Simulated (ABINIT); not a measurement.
AlN (P6_3mc), treated twice.

The database entry behind the starting cell differs from later determinations by our own check (inner coordinate u about 0.002 short), so it need not match the best structure at ambient conditions.

```cif
data_structure
_symmetry_space_group_name_H-M 'P 1'
_symmetry_Int_Tables_number 1
_cell_length_a 3.1130
_cell_length_b 3.1130
_cell_length_c 4.9810
_cell_angle_alpha 90.000
_cell_angle_beta 90.000
_cell_angle_gamma 120.000
_cell_volume 41.80
loop_
_atom_site_label
_atom_site_type_symbol
_atom_site_fract_x
_atom_site_fract_y
_atom_site_fract_z
_atom_site_occupancy
Al1 Al 0.33333 0.66667 0.00000 1
Al2 Al 0.66667 0.33333 0.50000 1
N3 N 0.33333 0.66667 0.38000 1
N4 N 0.66667 0.33333 0.88000 1
```

The cell and positions come from the Crystallography Open Database and are kept as given unless a step says otherwise.

The first (ABINIT, G0W0 on LDA, norm-conserving files, 6×6×4 mesh, 102 bands, screening to 125.2 eV, Godby-Needs plasmon pole) moved the gap on the mesh from 4.26 eV to 5.73 eV.

What gap does the second give (ABINIT, G0W0 on LDA, norm-conserving files, 6×6×4 mesh, 158 bands, screening to 170.3 eV, Godby-Needs plasmon pole)?

5.80 eV, that is +0.07 eV from the first. More bands and a higher cutoff deepen the correlation part, unequally for the two edges.

Wall times in the study that this comes from, which may hold more runs than are used here (ABINIT, LDA, AlN, 4 atoms, k-mesh 6×6×4, cutoff 36 Ha), all on 4 MPI ranks of Arm Neoverse V2, shared host:

| run | bands | screening cutoff | frequencies | wall time |
| --- | --- | --- | --- | --- |
| SCF | – | – | – | 7.3 s |
| states at fixed density | 775 | – | – | 2.2 min |
| screening | 102 | 4.6 Ha | plasmon pole | 70 s |
| G0W0 self-energy | 102 | 4.6 Ha | plasmon pole | 14 s |
| screening | 158 | 6.3 Ha | plasmon pole | 2.3 min |
| G0W0 self-energy | 158 | 6.3 Ha | plasmon pole | 44 s |

Each time is that of one step. Some steps read the files of earlier runs, which need not all be listed here.

[Paths, hosts, dates, memory and timing lines, banners, echoed tables and standing remarks are left out of the program output.]

[Logs are printed without paths, hosts, clocks, repeated set-up lines and the standing remarks that a program may print on its own settings, such as how far it seeks lower states.]

[Runs of the session that timed out or met a known fault of the program may be left out.]

[Hosts, paths, dates, database ids (printed as entryN), source tags and the programs' standing remarks are cut or masked in the printed files.]

[G0W0 gaps are taken among the corrected bands and points alone; a level outside them can change the order at an edge.]

[Where the unnamed code stands beside ABINIT at settings called matched, ABINIT's density can come from a denser mesh and the files from another edition; pairs whose starting gaps differed by over 0.03 eV were left out, so agreement reads better than it is.]
